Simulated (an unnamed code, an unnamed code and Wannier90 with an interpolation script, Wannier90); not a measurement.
## From a coarse GW mesh to bands everywhere: BN (Qingsongite)

Aim: the G0W0 bands of BN (Qingsongite) along the symmetry lines, with the gap off the mesh.

Method: LDA, Wannier functions and G0W0, plane waves, PAW, in the unnamed code.

Report form: the programs' logs are mostly left out.

### 1. Starting point

Symmetry: F-43m, No. 216, cubic system. Conventional cell: a = 3.615 Å, b = 3.615 Å, c = 3.615 Å, α = 90.00°, β = 90.00°, γ = 90.00°. Nearest to B lie 4 N at 1.57 Å. Nearest to N lie 4 B at 1.57 Å. Farther neighbours and most contacts between anions are not listed.

Structure file:

```cif
data_structure
_symmetry_space_group_name_H-M 'P 1'
_symmetry_Int_Tables_number 1
_cell_length_a 2.5562
_cell_length_b 2.5562
_cell_length_c 2.5562
_cell_angle_alpha 60.000
_cell_angle_beta 60.000
_cell_angle_gamma 60.000
_cell_volume 11.81
loop_
_atom_site_label
_atom_site_type_symbol
_atom_site_fract_x
_atom_site_fract_y
_atom_site_fract_z
_atom_site_occupancy
B1 B 0.00000 0.00000 0.00000 1
N2 N 0.75000 0.75000 0.75000 1
```

The cell and positions come from the Crystallography Open Database and are kept as given unless a step says otherwise. The default PAW set here is soft_2. Its files were made with PBE.

### 2. LDA bands

The cheap functional maps the bands first; the places of the edges decide which points the dearer methods must see.

This step: DFT, LDA, plane waves, PAW.

File input.yaml:

```yaml
crystal:
  lattice:
    - [0.0, 1.8075, 1.8075]
    - [1.8075, 0.0, 1.8075]
    - [1.8075, 1.8075, 0.0]
  atoms:
    - { symbol: B, position: [0.0, 0.0, 0.0] }
    - { symbol: "N", position: [0.75, 0.75, 0.75] }
kpoints:
  mp_grid: { grid: [10, 10, 10] }
  band_path:
    path:
      - [[0.0, 0.0, 0.0], [-0.5, -0.5, 0.0], [-0.375, -0.375, 0.25]]
      - [[-0.375, 0.0, 0.375], [0.0, 0.0, 0.0], [0.0, 0.0, 0.5], [-0.5, -0.25, 0.25], [-0.5, -0.5, 0.0]]
    npoints: 10
hamiltonian:
  xc: lda
scf:
  occupations: { method: fermi_dirac, width: 0.02 }
  n_extra_bands: 30
output:
  eigenvalues: true
  fatbands: true
  write_density: true
  write_potential: true
  elf: true
  volumetric_format: npy
```

The run is started by

```sh
$ dft run input.yaml --threads 12 --pin off --max-ram 22118MiB --backend cpu --events-out ev --progress --plain --runs-dir out
```

Run time: 0.68 s. Hardware: 12 threads of Arm Neoverse V2, shared host; peak memory 0.33 GiB.

Numbers from this step:

```
filled bands         : 4
gap                  : 4.361 eV
valence top at       : Γ
conduction bottom at : X
least direct gap     : 8.697 eV
```

The gap is indirect, with the least direct gap 4.34 eV higher.

The electronic bands at the labelled points (eV, zero at the top of the highest nominally filled band; v1 is the highest filled band, c1 the lowest empty one):

```csv
point,v4,v3,v2,v1,c1,c2,c3,c4
Γ,-20.07,0.00,0.00,0.00,8.70,8.70,8.70,10.41
halfway,-18.10,-3.91,-3.03,-3.03,6.70,11.50,13.28,13.28
X,-14.41,-8.88,-4.92,-4.92,4.36,9.17,17.69,17.69
halfway,-14.34,-8.67,-6.00,-4.71,5.31,10.10,17.11,17.34
U,-14.32,-8.07,-7.72,-4.09,6.81,12.78,15.64,16.51
jump to K,-14.32,-8.07,-7.72,-4.09,6.81,12.78,15.64,16.51
halfway,-17.88,-5.71,-3.92,-1.12,10.57,10.58,11.07,13.49
Γ,-20.07,0.00,0.00,0.00,8.70,8.70,8.70,10.41
halfway,-18.59,-5.45,-1.13,-1.13,9.63,10.21,10.21,13.47
L,-15.79,-10.71,-1.95,-1.95,10.20,10.58,10.58,15.01
halfway,-15.08,-9.71,-4.81,-3.47,9.44,11.12,14.29,15.60
W,-14.08,-7.50,-7.02,-6.56,9.44,13.22,14.26,14.66
halfway,-14.26,-8.46,-5.81,-5.72,6.41,10.82,16.06,17.23
X,-14.41,-8.88,-4.92,-4.92,4.36,9.17,17.69,17.69
```

Electrostatic potential energy in the ac plane of a cell with a along [110], b along [-110] and c along [001] of the cube at fractional y = 0.000, with atoms of B and N within 0.2 Å of it. With pseudopotentials it is smooth inside the atoms' cores, unlike the true potential.

Ten even steps from '_' (-54 eV) to '@' (14 eV), each cell a mean:
```
..++%%@@@@##::..++%%@@@@##::
##%%@@@@@@@@####%%@@@@@@@@##
@@@@@@@@@@@@@@@@@@@@@@@@@@@@
@@@@@@@@@@@@@@@@@@@@@@@@@@@@
@@@@@@%%@@@@@@@@@@@@%%@@@@@@
@@@@**--==%%@@@@@@**--==%%@@
@@%%--__..**@@@@%%--__..**@@
==##++::==##++==##++::==##++
__==%%%%%%**..__==%%%%%%**..
```
Columns run along a (5.1 Å; values clipped at the 3rd and 97th percentile), rows up along c (3.6 Å), edges of the conventional cell, whose origin can differ from the input's. Atoms in or near the plane, at fractional coordinates: B at (0.50, 0.00), B at (0.00, 0.00), N at (0.75, 0.25), N at (0.25, 0.25).

ELF in the ac plane of a cell with a along [110], b along [-110] and c along [001] of the cube at fractional y = 0.000, with atoms of B and N within 0.2 Å of it. It is the smooth field of the valence electrons, not physical close to the nuclei.

Values, 9 rows by 14 columns, each cell a mean:
```
0.13 0.23 0.30 0.25 0.28 0.29 0.16 0.13 0.23 0.30 0.25 0.28 0.29 0.16
0.35 0.26 0.13 0.05 0.08 0.20 0.33 0.35 0.26 0.13 0.05 0.08 0.20 0.33
0.19 0.13 0.06 0.04 0.05 0.10 0.17 0.19 0.13 0.06 0.04 0.05 0.10 0.17
0.05 0.06 0.12 0.21 0.17 0.07 0.05 0.05 0.06 0.12 0.21 0.17 0.07 0.05
0.04 0.16 0.46 0.65 0.57 0.29 0.07 0.04 0.16 0.46 0.65 0.57 0.29 0.07
0.13 0.44 0.67 0.61 0.65 0.59 0.23 0.13 0.44 0.67 0.61 0.65 0.59 0.23
0.35 0.71 0.66 0.21 0.45 0.76 0.51 0.35 0.71 0.66 0.21 0.45 0.76 0.51
0.38 0.82 0.84 0.59 0.74 0.88 0.58 0.38 0.82 0.84 0.59 0.74 0.88 0.58
0.08 0.52 0.76 0.70 0.74 0.69 0.23 0.08 0.52 0.76 0.70 0.74 0.69 0.23
```
Columns run along a (5.1 Å), rows up along c (3.6 Å), edges of the conventional cell, whose origin can differ from the input's. Atoms in or near the plane, at fractional coordinates: B at (0.50, 0.00), B at (0.00, 0.00), N at (0.75, 0.25), N at (0.25, 0.25).

### 3. Overlaps and projections on 10×10×10

This step: overlaps and projections of LDA states for Wannier90, plane waves, PAW.

input.yaml, the sections that differ from step 2:

```yaml
kpoints:
  mp_grid: { grid: [10, 10, 10] }
scf:
  occupations: { method: fixed }
  n_extra_bands: 30
output:
  wannier:
    kmesh: [10, 10, 10]
    projections:
      - { species: B, l: s, shell: 2 }
      - { species: B, l: p, shell: 2 }
      - { species: "N", l: p, shell: 2 }
    minimise: false
    seedname: w
    disentanglement: { window: [0.07, 31.92], frozen_window: [0.07, 18.28] }
# crystal, hamiltonian: as in step 2
```

Run time: 0.82 s. Hardware: 12 threads; peak memory 0.47 GiB.

### 4. Wannier functions by Wannier90 (B:2s B:2p N:2p) on 10×10×10

Localised functions give a small Hamiltonian that interpolates between mesh points at no cost.

This step: maximally localised Wannier functions from the overlaps of LDA states (plane waves, PAW).

File w.win:

```
num_iter = 1200
conv_tol = 1.0e-8
conv_window = 5
dis_num_iter = 4000
dis_conv_tol = 1.0e-8
dis_mix_ratio = 0.7
write_hr = true
use_ws_distance = false
num_print_cycles = 50
! dft wannier90 interface
! projections by site (counted from 0) and shell: 0 2S, 0 2P, 1 2P
! states of the run's bands (counted from 1): 1-9
num_bands = 9
num_wann  = 7
dis_win_min = 0.07
dis_win_max = 31.92
dis_froz_min = 0.07
dis_froz_max = 18.28
guiding_centres = true

begin unit_cell_cart
Ang
                      0.0                   1.8075                   1.8075
                   1.8075                      0.0                   1.8075
                   1.8075                   1.8075                      0.0
end unit_cell_cart

begin atoms_frac
B                        0.0                      0.0                      0.0
N                       0.75                     0.75                     0.75
end atoms_frac

mp_grid = 10 10 10

[... the mesh's points ...]
```

The run is started by

```sh
$ OMP_NUM_THREADS=1 mpirun -n 8 wannier90.x w > wannier90.x.log
```

Hardware: 8 MPI ranks.

Numbers from this step:

```yaml
gauge_invariant_spread: 5.468 Å²
diagonal_spread: 0.04972 Å²
off_diagonal_spread: 2.014 Å²
total_spread: 7.532 Å²
disentanglement_steps: 158
r_m_s_interpolation_error: 0.004745 eV
r_m_s_error_near_the_gap: 0.007322 eV
```

Near the gap the model misses directly solved bands by 7.3 meV r.m.s. and by 31 meV at most in the window tested. This tests the starting bands, not the corrections carried with them.

Wannier functions, by row:

```csv
function,x (Å),y (Å),z (Å),spread (Å²),nearest atom,distance (Å)
1,0,0,0,1.426,B1,0
2,0,0,0,1.319,B1,0
3,0,0,0,1.319,B1,0
4,0,0,0,1.319,B1,0
5,2.711,2.711,2.711,0.716,N2,0
6,2.711,2.711,2.711,0.716,N2,0
7,2.711,2.711,2.711,0.716,N2,0
```

Frozen up to 7.36 eV; above it the model need not follow the bands. The electronic bands at the labelled points (eV, zero at the valence-band top):

```csv
point,band 2,band 3,band 4,band 5,band 6,band 7,band 8
Γ,0.00,0.00,0.00,8.70,8.70,8.70,10.41
halfway,-3.91,-3.03,-3.03,6.69,12.54,13.28,13.28
X,-8.88,-4.92,-4.92,4.36,12.61,17.69,17.69
halfway,-8.67,-6.00,-4.71,5.33,13.19,17.11,17.41
U,-8.07,-7.72,-4.09,6.84,14.49,15.64,16.61
jump to K,-8.07,-7.72,-4.09,6.84,14.49,15.64,16.61
halfway,-5.71,-3.92,-1.12,10.57,10.58,11.08,13.50
Γ,0.00,0.00,0.00,8.70,8.70,8.70,10.41
halfway,-5.45,-1.13,-1.13,9.62,10.21,10.21,13.47
L,-10.71,-1.95,-1.95,10.20,10.58,10.58,15.01
halfway,-9.71,-4.81,-3.47,9.58,11.34,14.30,15.60
W,-7.50,-7.02,-6.56,9.44,13.21,14.67,17.42
halfway,-8.46,-5.81,-5.73,6.43,13.55,16.07,17.58
X,-8.88,-4.92,-4.92,4.36,12.61,17.69,17.69
```

The same for Kohn-Sham, solved directly:

```csv
point,band 2,band 3,band 4,band 5,band 6,band 7,band 8
Γ,0.00,0.00,0.00,8.70,8.70,8.70,10.41
X,-8.88,-4.92,-4.92,4.36,9.17,17.69,17.69
U,-8.07,-7.72,-4.09,6.81,12.78,15.64,16.51
K,-8.07,-7.72,-4.09,6.81,12.78,15.64,16.51
Γ,0.00,0.00,0.00,8.70,8.70,8.70,10.41
L,-10.71,-1.95,-1.95,10.20,10.58,10.58,15.01
W,-7.50,-7.02,-6.56,9.44,13.22,14.26,14.66
X,-8.88,-4.92,-4.92,4.36,9.17,17.69,17.69
```

### 5. G0W0 at every point of the mesh: 10×10×10 mesh, 54 empty bands, screening to 160 eV

Now the one-shot GW correction: screening in the RPA, then the self-energy of the levels asked for.

This step: G0W0 on LDA, plane waves, PAW.

input.yaml, the sections that differ from step 3:

```yaml
scf:
  occupations: { method: fixed }
gw:
  n_empty_bands: 54
  ecut_chi: 160.0
  qp_bands: [v3, c1]
  screening: { model: contour_deformation }
# crystal, kpoints, hamiltonian: as in step 3
# output: removed
```

The run is started by

```sh
$ dft run input.yaml --threads 12 --pin off --max-ram 22118MiB --backend cpu --events-out ev --progress --plain --runs-dir out
```

The job ended after 98 s (12 threads; peak memory 0.35 GiB; 5.3 min of CPU time).

Numbers from this step:

| Property | Result |
| --- | --- |
| bands summed | 58 |
| RPA ε∞ on this mesh (eigenvalues) | 4.416, 4.416, 4.416 |
| plane waves in the screening matrix | 59 |
| q-points in the mesh | 1000 |
| G0W0 gap on the mesh | 6.016 eV |
| k of the valence top | 0, 0, 0 |
| k of the conduction bottom | 0, -0.5, -0.5 |
| starting gap on the mesh | 4.361 eV |
| Z at the valence top | 0.8249 |
| Z at the conduction bottom | 0.8524 |
| least direct G0W0 gap on the computed points | 10.97 eV |

The gap on the mesh goes from 4.36 eV to 6.02 eV, a correction of +1.66 eV. Between the two edge states, bare exchange in place of the xc potential would open the gap by 8.88 eV, and correlation takes back 7.23 eV.

### 6. Interpolating the corrections

A script adds the corrections, carried to the Wannier functions and back, to the LDA levels, along the path and on a 22×22×22 mesh.

```
G0W0 gap over the zone     : 6.016 eV
valence top at             : Γ
conduction bottom at       : X
starting gap over the zone : 4.361 eV
least direct G0W0 gap      : 10.72 eV
G0W0 gap on the mesh       : 6.016 eV
valence width, start       : 10.71 eV
valence width, G0W0        : 11.41 eV
gap by a rigid shift       : 6.016 eV
```

Levels solved directly plus the interpolated quasiparticle correction. Limits: finite bands, cutoff and mesh. Quasiparticle bands along the path, in eV, zero at the valence-band top of each set:

```csv
point,band 2,band 3,band 4,band 5
Γ,0.00,0.00,0.00,10.72
halfway,-4.40,-3.29,-3.29,8.65
X,-9.66,-5.33,-5.33,6.02
halfway,-9.46,-6.45,-5.11,7.03
U,-8.78,-8.32,-4.45,8.66
jump to K,-8.78,-8.32,-4.45,8.66
halfway,-6.25,-4.30,-1.23,12.73
Γ,0.00,0.00,0.00,10.72
halfway,-5.97,-1.24,-1.24,11.73
L,-11.41,-2.13,-2.13,12.35
halfway,-10.39,-5.31,-3.77,11.53
W,-8.21,-7.65,-7.00,11.53
halfway,-9.23,-6.25,-6.20,8.23
X,-9.66,-5.33,-5.33,6.02
```

The same for LDA:

```csv
point,band 2,band 3,band 4,band 5
Γ,0.00,0.00,0.00,8.70
X,-8.88,-4.92,-4.92,4.36
U,-8.07,-7.72,-4.09,6.81
K,-8.07,-7.72,-4.09,6.81
Γ,0.00,0.00,0.00,8.70
L,-10.71,-1.95,-1.95,10.20
W,-7.50,-7.02,-6.56,9.44
X,-8.88,-4.92,-4.92,4.36
```

Minima of the lowest conduction band, from levels solved directly at the displaced points, plus the interpolated correction; masses are left empty at degenerate points, on flat bands and where the interpolated correction rules the curvature; G0W0 masses are rough. Conduction valleys, by row:

```csv
point,k (reciprocal lattice),valleys in the zone,G0W0 level above the valence top (eV),LDA level above the valence top (eV),G0W0 principal masses (m_e),LDA principal masses (m_e)
X,-0.500 -0.500 0.000,3,6.016,4.361,0.276 0.276 0.786,0.299 0.299 0.907
```

Second differences of levels solved directly at the displaced points, plus the interpolated correction, at the quasiparticle band edges; no spin-orbit coupling; left empty where the band is flat or the interpolated correction rules the curvature. Effective masses, by row:

```csv
carrier,point,Cartesian direction,band,LDA mass (m_e),G0W0 mass (m_e)
hole,Γ,100,4,0.524,0.502
hole,Γ,100,3,0.524,0.505
hole,Γ,100,2,0.523,0.425
hole,Γ,010,4,0.524,0.502
hole,Γ,010,3,0.524,0.505
hole,Γ,010,2,0.523,0.425
hole,Γ,001,4,0.524,0.502
hole,Γ,001,3,0.524,0.505
hole,Γ,001,2,0.523,0.425
hole,Γ,110,4,3.969,3.105
hole,Γ,110,3,0.524,0.505
hole,Γ,110,2,0.28,0.249
hole,Γ,111,4,1.244,1.144
hole,Γ,111,3,1.244,1.144
hole,Γ,111,2,0.243,0.219
electron,X,100,5,0.299,0.276
electron,X,010,5,0.299,0.276
electron,X,001,5,0.907,0.786
electron,X,110,5,0.299,0.276
electron,X,111,5,0.385,0.352
```

The density of states has structure finer than the step of the table below, so its rows give means over 0.5 eV, whole bins alone (the curve runs from -12 to 9 eV). Peaks (eV: height): G0W0 -9.00: 0.914, -7.00: 0.625, -6.50: 0.671, -5.30: 0.879, -3.40: 0.859, 8.60: 0.265; LDA -8.20: 0.933, -6.90: 0.580, -6.40: 0.620, -6.00: 0.679, -4.80: 0.957, -3.10: 0.921.

Wannier model on a dense mesh, Gaussian width 0.15 eV. Limits: finite bands, cutoff and mesh. Table of density of states by energy, zero at the valence-band top of each set; means over each step; values in states/eV/cell:

```csv
energy (eV),G0W0,LDA
-11.5,0.0240,0
-11.0,0.145,0.00337
-10.5,0.235,0.0964
-10.0,0.324,0.208
-9.5,0.534,0.299
-9.0,0.851,0.419
-8.5,0.500,0.759
-8.0,0.390,0.696
-7.5,0.467,0.416
-7.0,0.510,0.486
-6.5,0.552,0.534
-6.0,0.616,0.585
-5.5,0.733,0.672
-5.0,0.826,0.825
-4.5,0.810,0.890
-4.0,0.789,0.871
-3.5,0.782,0.829
-3.0,0.720,0.840
-2.5,0.737,0.801
-2.0,0.574,0.721
-1.5,0.397,0.479
-1.0,0.271,0.318
-0.5,0.171,0.201
0.0,0.0437,0.0510
0.5,8.5e-5,9.9e-5
1.0,0,0
1.5,0,0
2.0,0,0
2.5,0,0
3.0,0,0
3.5,0,0
4.0,0,4.1e-4
4.5,0,0.0259
5.0,0,0.0673
5.5,2.0e-5,0.104
6.0,0.0111,0.141
6.5,0.0468,0.185
7.0,0.0750,0.240
7.5,0.112,0.305
8.0,0.159,0.394
8.5,0.187,0.514
```

Corrections by starting level (eV, on the run's own energy scale, so only their differences matter):

```csv
start,correction
-10.71,−1.40
-8.61,−1.47
-7.82,−1.36
-6.71,−1.38
-5.46,−1.17
-4.89,−1.21
-4.09,−1.05
-3.47,−1.07
-2.74,−1.07
-2.09,−0.89
-1.41,−0.83
-0.27,−0.73
0.00,−0.70
4.36,+0.96
7.17,+1.18
8.49,+1.24
9.40,+1.39
10.45,+1.34
```

### 7. What came out

| Quantity | Value |
| --- | --- |
| LDA gap | 4.36 eV |
| G0W0 gap over the zone | 6.02 eV, indirect |
| least direct G0W0 gap, in the model | 10.72 eV |
| GW settings | 10×10×10 mesh, 54 empty bands, screening to 160 eV |
| known limits | not at the basis limit |

**Reading.** The Wannier model follows the LDA bands to 7 meV r.m.s. near the gap. The G0W0 gap over the zone is 6.02 eV, indirect, from Γ to X; on the mesh alone it is 6.02 eV, nearly the same. The valence width in the model goes from 10.71 eV to 11.41 eV. At the band edge the lightest electron mass is 0.30 m_e at the start and 0.28 m_e in G0W0; the G0W0 masses rest on corrections from the 10×10×10 mesh alone and are rough. Bands and cutoff are finite, so the gap is not at the basis limit. The miss can reach some tenths of an eV and take either sign; the mesh is an error of its own. Above the frozen window of the model the interpolated levels need not meet the computed ones, even at points of the mesh.

[Paths, hosts, dates, memory and timing lines, banners, echoed tables and standing remarks are left out of the program output.]

[Logs are printed without paths, hosts, clocks, repeated set-up lines and the standing remarks that a program may print on its own settings, such as how far it seeks lower states.]

[Runs of the session that timed out or met a known fault of the program may be left out.]

[Hosts, paths, dates, database ids (printed as entryN), source tags and the programs' standing remarks are cut or masked in the printed files.]
